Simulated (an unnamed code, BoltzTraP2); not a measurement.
# NaCoO2: deformation potentials from strained cells

Wanted: volume and shear deformation potentials of NaCoO2, with elastic constants from the same runs. The cell was relaxed beforehand at this level; its volume lies 12.7 % under that of the starting entry.

Method: DFT PBEsol, scalar-relativistic, plane waves, PAW, in the unnamed code.

### 1. The structure

The structure is trigonal, space group P-3m1 (No. 164). Conventional cell: a = 2.860 Å, b = 2.860 Å, c = 5.326 Å, α = 90.00°, β = 90.00°, γ = 120.00°. Nearest to Na lie 6 O at 2.35 Å. Co has 6 O at 1.92 Å nearest. Nearest to O lie 3 Co at 1.92 Å and 3 Na at 2.35 Å. Farther neighbours and most contacts between anions are not listed.

As a file:

```cif
data_structure
_symmetry_space_group_name_H-M 'P 1'
_symmetry_Int_Tables_number 1
_cell_length_a 2.8603
_cell_length_b 2.8603
_cell_length_c 5.3264
_cell_angle_alpha 90.000
_cell_angle_beta 90.000
_cell_angle_gamma 120.000
_cell_volume 37.74
loop_
_atom_site_label
_atom_site_type_symbol
_atom_site_fract_x
_atom_site_fract_y
_atom_site_fract_z
_atom_site_occupancy
Na1 Na 0.00000 0.00000 0.50000 1
Co2 Co 0.00000 0.00000 0.00000 1
O3 O 0.33333 0.66667 0.18510 1
O4 O 0.66667 0.33333 0.81490 1
```

### 2. Tight relaxation

The runs that follow take small differences, which need a base closer to rest than an ordinary relaxation gives.

input.yaml reads:

```yaml
crystal:
  lattice:
    - [2.8603065782, 2.743e-07, 0.0]
    - [-1.4301535267, 2.4770980222, 0.0]
    - [0.0, 0.0, 5.3264081737]
  atoms:
    - { symbol: Na, position: [0.0, 0.0, 0.5] }
    - { symbol: Co, position: [0.0, 0.0, 0.0] }
    - { symbol: O, position: [0.3333333333, 0.6666666667, 0.1850954551] }
    - { symbol: O, position: [0.6666666667, 0.3333333333, 0.8149045449] }
kpoints:
  mp_grid: { grid: [12, 12, 6] }
hamiltonian:
  xc: pbesol
scf:
  occupations: { method: fixed }
output:
  forces: true
  stress: true
  eigenvalues: true
relax:
  adjacent_minimum: "off"
  f_tol: 0.001
  max_steps: 60
  cell: { stress_tol: 0.01 }
```

The run is started by

```
dft run input.yaml --threads 2 --pin off --max-ram 5120MiB --backend cpu --events-out ev --progress --plain --runs-dir out
```

Numbers of over 12 decimals in the logs are rounded to 6 here.

The log of the run:

```text
Engine: dft, x86_64-unknown-linux-gnu
Pseudopotentials: kind: paw
Pseudopotential: Na, paw, valence charge 9, recommended cutoff 420 eV (normal), Na.paw
Pseudopotential: Co, paw, valence charge 17, recommended cutoff 420 eV (normal), Co.paw
Pseudopotential: O, paw, valence charge 6, recommended cutoff 420 eV (normal), O.paw
Functional definition: PBEsol
  exchange = pbesol_x
[...]
F+E_penalty+E_count = -7690.70030371 eV   max|allowed force component| = 1.055e-4 eV/Å   (the final SCF, on the basis selected at the relaxed cell)
  cell:  # Å, volume = 37.7440 Å³
    - [2.860323, 2.7432997434664226e-7, 0]
    - [-1.430162, 2.477112, 0]
    - [0, 0, 5.327059]
  atoms:
    - { symbol: Na, position: [0, 0, 0.5] }
    - { symbol: Co, position: [0, 0, 0.0] }
    - { symbol: O, position: [0.333333, 0.666667, 0.185060] }
    - { symbol: O, position: [0.666667, 0.333333, 0.814940] }
[key lines of the parts left out:]
SCF converged after 7 iterations
Free energy (F): -7690.700304 eV
Fermi energy:    10.912549 eV
P = ⅓ Tr σ = -0.0009 GPa (-0.009 kbar)
```

Elapsed: 11 s, on 2 threads of Intel Xeon Platinum 8488C (Sapphire Rapids), shared host; peak memory 0.42 GiB; 20 s of CPU time.

This run has no spin polarisation, although Co can carry a moment.

Little changed from the start: no atom moved by 0.005 Å and no cell edge by 0.1 %.

This step gave:

```
free energy                         : -7690.7003 eV
pressure                            : -8.90e-4 GPa
energy per atom                     : -1922.6751 eV
volume per atom                     : 9.436 Å³
VBM k                               : 0, 0.1667, -0.5
CBM k                               : 0, 0.25, 0.3333
gap on the ground-state mesh        : 0.9065 eV
direct gap on the ground-state mesh : 0.9335 eV
```

### 3. Effective masses

The curvature is taken from levels at small steps around each extremum, in 13 directions and at two step lengths.

input.yaml reads:

```yaml
crystal:
  lattice:
    - [2.8603227431, 2.743e-07, 0.0]
    - [-1.4301616091, 2.4771120214, 0.0]
    - [0.0, 0.0, 5.3270592063]
  atoms:
    - { symbol: Na, position: [0.0, 0.0, 0.5] }
    - { symbol: Co, position: [0.0, 0.0, 0.0] }
    - { symbol: O, position: [0.3333333333, 0.6666666667, 0.1850604955] }
    - { symbol: O, position: [0.6666666667, 0.3333333333, 0.8149395045] }
kpoints:
  mp_grid: { grid: [12, 12, 6] }
hamiltonian:
  xc: pbesol
scf:
  occupations: { method: gaussian, width: 0.01 }
  n_extra_bands: 10
output:
  eigenvalues: true
  eigenstates:
    kpoints:
      - [0.0, 0.265082821, 0.333041508]
      - [0.003641876, 0.263261883, 0.333041508]
      - [0.0, 0.268236778, 0.333041508]
      - [0.0, 0.265082821, 0.33982413]
      - [0.002575195, 0.266025408, 0.333041508]
      - [0.002575195, 0.261565039, 0.333041508]
      - [0.002575195, 0.263795224, 0.337837546]
      - [0.002575195, 0.263795224, 0.328245469]
      [... 151 more points cut here ...]
checkpoint:
  read: start.run
  write: ck
  compress: false
  write_wavefunctions: false
  write_every: 100000
```

The log of the run:

```text
Warning: checkpoint.read: basis.xc_grid differs: saved 2, current 1 (points along each axis for each point of the dense box; where the key is left out runs that use forces, runs that use the stress, dielectric runs by a finite field, finite-displacement phonons, runs of phonons.displacement_patterns under a GGA or a meta-GGA, phonons by method: dfpt, dielectric runs by the response, runs on support functions, runs on [...]
[...]
--- Band table (eV; the first three rows and the last of 100) ---
  k-point 0: bands = [... 15 lower, 8.6866, 9.7432, 9.7432, 10.5490, 12.9835, 12.9835, 14.2522, 18.9071, ... 6 higher]
  k-point 1: bands = [... 15 lower, 8.6756, 9.7438, 9.7438, 10.6344, 12.9927, 12.9927, 14.5589, 18.7487, ... 6 higher]
  k-point 2: bands = [... 15 lower, 8.6543, 9.7451, 9.7451, 10.7543, 13.0111, 13.0111, 15.2900, 18.2140, ... 6 higher]
  k-point 99: bands = [... 15 lower, 6.6803, 9.9867, 10.6732, 10.6732, 12.4189, 12.4189, 19.3932, 19.3932, ... 6 higher]
[key lines of the parts left out:]
SCF converged after 2 iterations
Free energy (F): -7690.700359 eV
Fermi energy:    11.365820 eV
```

Run time: 3.5 s. Hardware: 2 threads; peak memory 0.43 GiB; 6.8 s of CPU time.

This step gave:

* free energy: -7690.7004 eV
* gap: 0.89 eV
* least direct gap at the extrema: 0.938 eV

Principal masses from central differences at 0.008 and 0.03 1/Å; none where several bands meet, where no mass tensor could be fitted or where the gap at the point is too small for a parabola; further search points (duplicates, points on the flank of a listed extremum, points without a mass tensor) are left out. Band extrema:

```csv
band,point,k1,k2,k3,valleys in the zone,degeneracy,E - E_VBM (eV),direct gap there (eV),m1 (m_e),m2 (m_e),m3 (m_e),DOS mass of one valley (m_e),conductivity mass (m_e),non-parabolicity (1/eV)
conduction,"(0,0.27,0.33)",0,0.2651,0.333,6,1,0.89,0.938,0.626,1.3,1.37,1.04,0.97,-
valence,"(0,0.19,0.44)",0,0.1859,0.4376,6,1,0,1.146,1.75,4.48,12.3,4.59,3.43,-
```

The refined gap is 0.890 eV, 16 meV under the value on the ground-state mesh, which misses an extremum.

### 4. Strained cell: uniform, +0.5 %

Uniform scaling of the cell gives the volume potentials and the stiffness against it.

The cell differs from the one that the last finished run ended in (a 2.860 → 2.875 Å, b 2.860 → 2.875 Å, c 5.327 → 5.354 Å).

input.yaml reads:

```yaml
crystal:
  lattice:
    - [2.8746243568, 2.757e-07, 0.0]
    - [-1.4373124172, 2.4894975815, 0.0]
    - [0.0, 0.0, 5.3536945023]
  atoms:
    - { symbol: Na, position: [0.0, 0.0, 0.5] }
    - { symbol: Co, position: [0.0, 0.0, 0.0] }
    - { symbol: O, position: [0.3333333333, 0.6666666667, 0.1850604955] }
    - { symbol: O, position: [0.6666666667, 0.3333333333, 0.8149395045] }
kpoints:
  mp_grid: { grid: [9, 9, 4] }
hamiltonian:
  xc: pbesol
scf:
  occupations: { method: gaussian, width: 0.01 }
  n_extra_bands: 7
output:
  forces: true
  stress: true
  eigenvalues: true
  eigenstates:
    kpoints:
      - [-0.265082821, 0.265082821, -0.333041508]
      - [0.0, -0.265082821, -0.333041508]
      - [-0.265082821, 0.0, 0.333041508]
      - [-0.18593954, 0.18593954, -0.437599238]
      - [0.0, -0.18593954, -0.437599238]
      - [-0.18593954, 0.0, 0.437599238]
  write_potential: true
  volumetric_format: npy
relax:
  adjacent_minimum: "off"
  f_tol: 0.002
  max_steps: 30
```

The log of the run:

```text
[...]
k-point 42: bands = [... 15 lower, 6.5185, 9.7701, 10.4510, 10.4510, 12.1709, 12.1709, 19.0510, 19.0510, ... 3 higher]
--- Relaxed structure (4 steps of the walk, 4 accepted, 0 SCFs on fresh bases) ---
  F+E_penalty+E_count = -7690.69638718 eV   max|allowed force component| = 1.917e-5 eV/Å
  atoms:
    - { symbol: Na, position: [0, 0, 0.5] }
    - { symbol: Co, position: [0, 0, 0] }
    - { symbol: O, position: [0.333333, 0.666667, 0.183715] }
    - { symbol: O, position: [0.666667, 0.333333, 0.816285] }
[key lines of the parts left out:]
SCF converged after 3 iterations
Free energy (F): -7690.696387 eV
Fermi energy:    11.180027 eV
P = ⅓ Tr σ = -2.1251 GPa (-21.251 kbar)
```

Wall time 4.3 s (2 threads); peak memory 0.42 GiB.

The steps of the relaxation:

```csv
step,energy less that of the first step (eV),largest force component (eV/Å)
1,0.0000,0.1339
2,-0.0007,0.0676
3,-0.0010,0.0001
4,-0.0010,0.0000
```

Forces are held to the 12 operations that the run works with; a distortion that breaks them can't arise in this run.

Final coordinates:

```xyz
4
Lattice="2.8746 0.0000 0.0000 -1.4373 2.4895 0.0000 0.0000 0.0000 5.3537" Properties=species:S:1:pos:R:3 pbc="T T T"
Na    0.0000    0.0000    2.6768
Co    0.0000    0.0000    0.0000
O     0.0000    1.6597    0.9836
O     1.4373    0.8298    4.3701
```

A gap read on the k-mesh alone can miss the band edges.

From the run's Fermi level; bands 1 to 19 are filled. Levels at the listed points:

```csv
k1,k2,k3,band 17 (eV),band 18 (eV),band 19 (eV),band 20 (eV),band 21 (eV),band 22 (eV)
-0.2651,0.2651,-0.333,-1.437,-0.9073,-0.533,0.3828,1.359,5.328
0,-0.2651,-0.333,-1.437,-0.9073,-0.533,0.3828,1.359,5.328
-0.2651,0,0.333,-1.437,-0.9073,-0.533,0.3828,1.359,5.328
-0.1859,0.1859,-0.4376,-1.42,-1.044,-0.4788,0.6457,1.415,4.898
0,-0.1859,-0.4376,-1.42,-1.044,-0.4788,0.6457,1.415,4.898
-0.1859,0,0.4376,-1.42,-1.044,-0.4788,0.6457,1.415,4.898
```

The pressure is -2.13 GPa.

### 5. Strained cell: uniform, -0.5 %

The opposite sign, so that central differences cancel the even orders.

The cell differs from the one that the last finished run ended in (a 2.875 → 2.846 Å, b 2.875 → 2.846 Å, c 5.354 → 5.300 Å).

Edit input.yaml of step 4 so:

```diff
@@ -2,5 +2,5 @@
   lattice:
-    - [2.8746243568, 2.757e-07, 0.0]
-    - [-1.4373124172, 2.4894975815, 0.0]
-    - [0.0, 0.0, 5.3536945023]
+    - [2.8460211294, 2.73e-07, 0.0]
+    - [-1.4230108011, 2.4647264613, 0.0]
+    - [0.0, 0.0, 5.3004239103]
   atoms:
```

The log of the run:

```text
[...]
Crystal: 4 atoms, lattice volume = 37.181 Å³
Basis set: ecut = 420 eV, 737 PW (Γ), exchange–correlation on 40×40×72 points (8 copies of the dense FFT grid, shifted against one another)
Bands: 26, of which v1, the nominal top of the filled ones, is band 19 counted from 1 (18 counted from 0)
Symmetry: 12 space group operations
[...]
--- Relaxed structure (4 steps of the walk, 4 accepted, 0 SCFs on fresh bases) ---
  F+E_penalty+E_count = -7690.69645060 eV   max|allowed force component| = 1.152e-4 eV/Å
  atoms:
    - { symbol: Na, position: [0, 0, 0.500000] }
    - { symbol: Co, position: [0, 0, 0.0] }
    - { symbol: O, position: [0.333333, 0.666667, 0.186405] }
    - { symbol: O, position: [0.666667, 0.333333, 0.813595] }
[key lines of the parts left out:]
SCF converged after 4 iterations
Free energy (F): -7690.696451 eV
Fermi energy:    11.649265 eV
P = ⅓ Tr σ = 2.2829 GPa (22.829 kbar)
```

Elapsed: 3.8 s, on 2 threads; peak memory 0.42 GiB; 7.1 s of CPU time.

Step by step:

```csv
step,energy less that of the first step (eV),largest force component (eV/Å)
1,0.0000,0.1413
2,-0.0007,0.0731
3,-0.0010,0.0002
4,-0.0010,0.0001
```

The run keeps the 12 symmetry operations that it works with, so distortions that break them were not tested.

Final coordinates:

```xyz
4
Lattice="2.8460 0.0000 0.0000 -1.4230 2.4647 0.0000 0.0000 0.0000 5.3004" Properties=species:S:1:pos:R:3 pbc="T T T"
Na    0.0000    0.0000    2.6502
Co    0.0000    0.0000    0.0000
O     0.0000    1.6432    0.9880
O     1.4230    0.8216    4.3124
```

From the run's Fermi level; bands 1 to 19 are filled. Levels at the listed points:

```csv
k1,k2,k3,band 17 (eV),band 18 (eV),band 19 (eV),band 20 (eV),band 21 (eV),band 22 (eV)
-0.2651,0.2651,-0.333,-1.509,-0.9281,-0.5475,0.4132,1.371,5.604
0,-0.2651,-0.333,-1.509,-0.9281,-0.5475,0.4132,1.371,5.604
-0.2651,0,0.333,-1.509,-0.9281,-0.5475,0.4132,1.371,5.604
-0.1859,0.1859,-0.4376,-1.479,-1.074,-0.5058,0.6614,1.427,5.176
0,-0.1859,-0.4376,-1.479,-1.074,-0.5058,0.6614,1.427,5.176
-0.1859,0,0.4376,-1.479,-1.074,-0.5058,0.6614,1.427,5.176
```

The pressure is 2.28 GPa.

First to last step the energy falls by 0.001 eV; the largest move, 0.007 Å, is that of O4 and 1 other atom alike.

### 6. Strained cell: along x, +0.5 %

A stretch along x gives the potentials and stresses for that axis.

The cell differs from the one that the last finished run ended in (a 2.846 → 2.875 Å, b 2.846 → 2.864 Å, c 5.300 → 5.327 Å).

Edit input.yaml of step 5 so:

```diff
@@ -2,5 +2,5 @@
   lattice:
-    - [2.8460211294, 2.73e-07, 0.0]
-    - [-1.4230108011, 2.4647264613, 0.0]
-    - [0.0, 0.0, 5.3004239103]
+    - [2.8746243568, 2.743e-07, 0.0]
+    - [-1.4373124172, 2.4771120214, 0.0]
+    - [0.0, 0.0, 5.3270592063]
   atoms:
```

The log of the run:

```text
[...]
k-point 94: bands = [... 15 lower, 7.7141, 10.1178, 10.3952, 10.5675, 12.2375, 12.2822, 17.5489, 20.9000, ... 3 higher]
--- Relaxed structure (4 steps of the walk, 4 accepted, 0 SCFs on fresh bases) ---
  F+E_penalty+E_count = -7690.69923414 eV   max|allowed force component| = 8.759e-4 eV/Å
  atoms:
    - { symbol: Na, position: [0, 0, 0.5] }
    - { symbol: Co, position: [0, 0, 0.0] }
    - { symbol: O, position: [0.333697, 0.667393, 0.184639] }
    - { symbol: O, position: [0.666303, 0.332607, 0.815361] }
[key lines of the parts left out:]
SCF converged after 4 iterations
Free energy (F): -7690.699234 eV
Fermi energy:    11.326997 eV
P = ⅓ Tr σ = -0.7658 GPa (-7.658 kbar)
```

It took 7 s on 2 threads; peak memory 0.45 GiB; 13 s of CPU time.

Hardly anything moved in the relaxation; the energy changed by under 0.2 meV an atom.

From the run's Fermi level; bands 1 to 19 are filled. Levels at the listed points:

```csv
k1,k2,k3,band 17 (eV),band 18 (eV),band 19 (eV),band 20 (eV),band 21 (eV),band 22 (eV)
-0.2651,0.2651,-0.333,-1.46,-0.9153,-0.5405,0.3891,1.365,5.438
0,-0.2651,-0.333,-1.45,-0.9183,-0.5349,0.4011,1.36,5.447
-0.2651,0,0.333,-1.46,-0.9153,-0.5405,0.3891,1.365,5.438
-0.1859,0.1859,-0.4376,-1.441,-1.054,-0.487,0.6502,1.421,5.012
0,-0.1859,-0.4376,-1.43,-1.06,-0.4857,0.6585,1.415,5.017
-0.1859,0,0.4376,-1.441,-1.054,-0.487,0.6502,1.421,5.012
```

### 7. Strained cell: along x, -0.5 %

The same strain reversed: the difference of the two runs gives the linear term.

The cell differs from the one that the last finished run ended in (a 2.875 → 2.846 Å, b 2.864 → 2.857 Å, γ 120.1 → 119.9°).

Edit input.yaml of step 6 so:

```diff
@@ -2,4 +2,4 @@
   lattice:
-    - [2.8746243568, 2.743e-07, 0.0]
-    - [-1.4373124172, 2.4771120214, 0.0]
+    - [2.8460211294, 2.743e-07, 0.0]
+    - [-1.4230108011, 2.4771120214, 0.0]
     - [0.0, 0.0, 5.3270592063]
```

The log of the run:

```text
[...]
Crystal: 4 atoms, lattice volume = 37.555 Å³
Basis set: ecut = 420 eV, 737 PW (Γ), exchange–correlation on 40×40×72 points (8 copies of the dense FFT grid, shifted against one another)
Bands: 26, of which v1, the nominal top of the filled ones, is band 19 counted from 1 (18 counted from 0)
Symmetry: 4 space group operations
[...]
--- Relaxed structure (4 steps of the walk, 4 accepted, 0 SCFs on fresh bases) ---
  F+E_penalty+E_count = -7690.69917996 eV   max|allowed force component| = 1.015e-3 eV/Å
  atoms:
    - { symbol: Na, position: [0, 0, 0.500000] }
    - { symbol: Co, position: [0, 0, 0] }
    - { symbol: O, position: [0.332949, 0.665897, 0.185484] }
    - { symbol: O, position: [0.667051, 0.334103, 0.814516] }
[key lines of the parts left out:]
SCF converged after 4 iterations
Free energy (F): -7690.699180 eV
Fermi energy:    11.494979 eV
P = ⅓ Tr σ = 0.7867 GPa (7.867 kbar)
```

Run time: 8.6 s. Hardware: 2 threads; peak memory 0.44 GiB.

Hardly anything moved in the relaxation; the energy changed by under 0.2 meV an atom.

From the run's Fermi level; bands 1 to 19 are filled. Levels at the listed points:

```csv
k1,k2,k3,band 17 (eV),band 18 (eV),band 19 (eV),band 20 (eV),band 21 (eV),band 22 (eV)
-0.2651,0.2651,-0.333,-1.482,-0.9172,-0.5367,0.4095,1.369,5.495
0,-0.2651,-0.333,-1.492,-0.9133,-0.5424,0.3976,1.374,5.486
-0.2651,0,0.333,-1.482,-0.9172,-0.5367,0.4095,1.369,5.495
-0.1859,0.1859,-0.4376,-1.454,-1.062,-0.4945,0.6595,1.424,5.062
0,-0.1859,-0.4376,-1.466,-1.055,-0.4957,0.6513,1.429,5.057
-0.1859,0,0.4376,-1.454,-1.062,-0.4945,0.6595,1.424,5.062
```

### 8. Strained cell: along z, +0.5 %

A stretch along z gives the potentials and stresses for that axis.

The cell differs from the one that the last finished run ended in (a 2.846 → 2.860 Å, c 5.327 → 5.354 Å; other edges change by under 0.2 %).

Edit input.yaml of step 7 so:

```diff
@@ -2,5 +2,5 @@
   lattice:
-    - [2.8460211294, 2.743e-07, 0.0]
-    - [-1.4230108011, 2.4771120214, 0.0]
-    - [0.0, 0.0, 5.3270592063]
+    - [2.8603227431, 2.743e-07, 0.0]
+    - [-1.4301616091, 2.4771120214, 0.0]
+    - [0.0, 0.0, 5.3536945023]
   atoms:
```

The log of the run:

```text
[...]
Crystal: 4 atoms, lattice volume = 37.933 Å³
Basis set: ecut = 420 eV, 737 PW (Γ), exchange–correlation on 40×40×72 points (8 copies of the dense FFT grid, shifted against one another)
Bands: 26, of which v1, the nominal top of the filled ones, is band 19 counted from 1 (18 counted from 0)
Symmetry: 12 space group operations
[...]
k-point 42: bands = [... 15 lower, 6.6261, 9.9343, 10.6162, 10.6162, 12.3550, 12.3550, 19.2574, 19.2574, ... 3 higher]
--- Relaxed structure (4 steps of the walk, 4 accepted, 0 SCFs on fresh bases) ---
  F+E_penalty+E_count = -7690.69941206 eV   max|allowed force component| = 1.103e-4 eV/Å
  atoms:
    - { symbol: Na, position: [0, 0, 0.5] }
    - { symbol: Co, position: [0, 0, 0] }
    - { symbol: O, position: [0.333333, 0.666667, 0.184546] }
    - { symbol: O, position: [0.666667, 0.333333, 0.815454] }
[key lines of the parts left out:]
SCF converged after 4 iterations
Free energy (F): -7690.699412 eV
Fermi energy:    11.347289 eV
P = ⅓ Tr σ = -0.6352 GPa (-6.352 kbar)
```

Wall time 5.2 s (2 threads); peak memory 0.42 GiB; 9.4 s of CPU time.

(Continued in part 2 of 2.)

[Launcher and loader lines and one remark on files are left out of these logs.]

[Logs are printed without paths, hosts, clocks, repeated set-up lines and the standing remarks that a program may print on its own settings, such as how far it seeks lower states.]

[Hosts, paths, dates, database ids (printed as entryN), source tags and the programs' standing remarks are cut or masked in the printed files.]
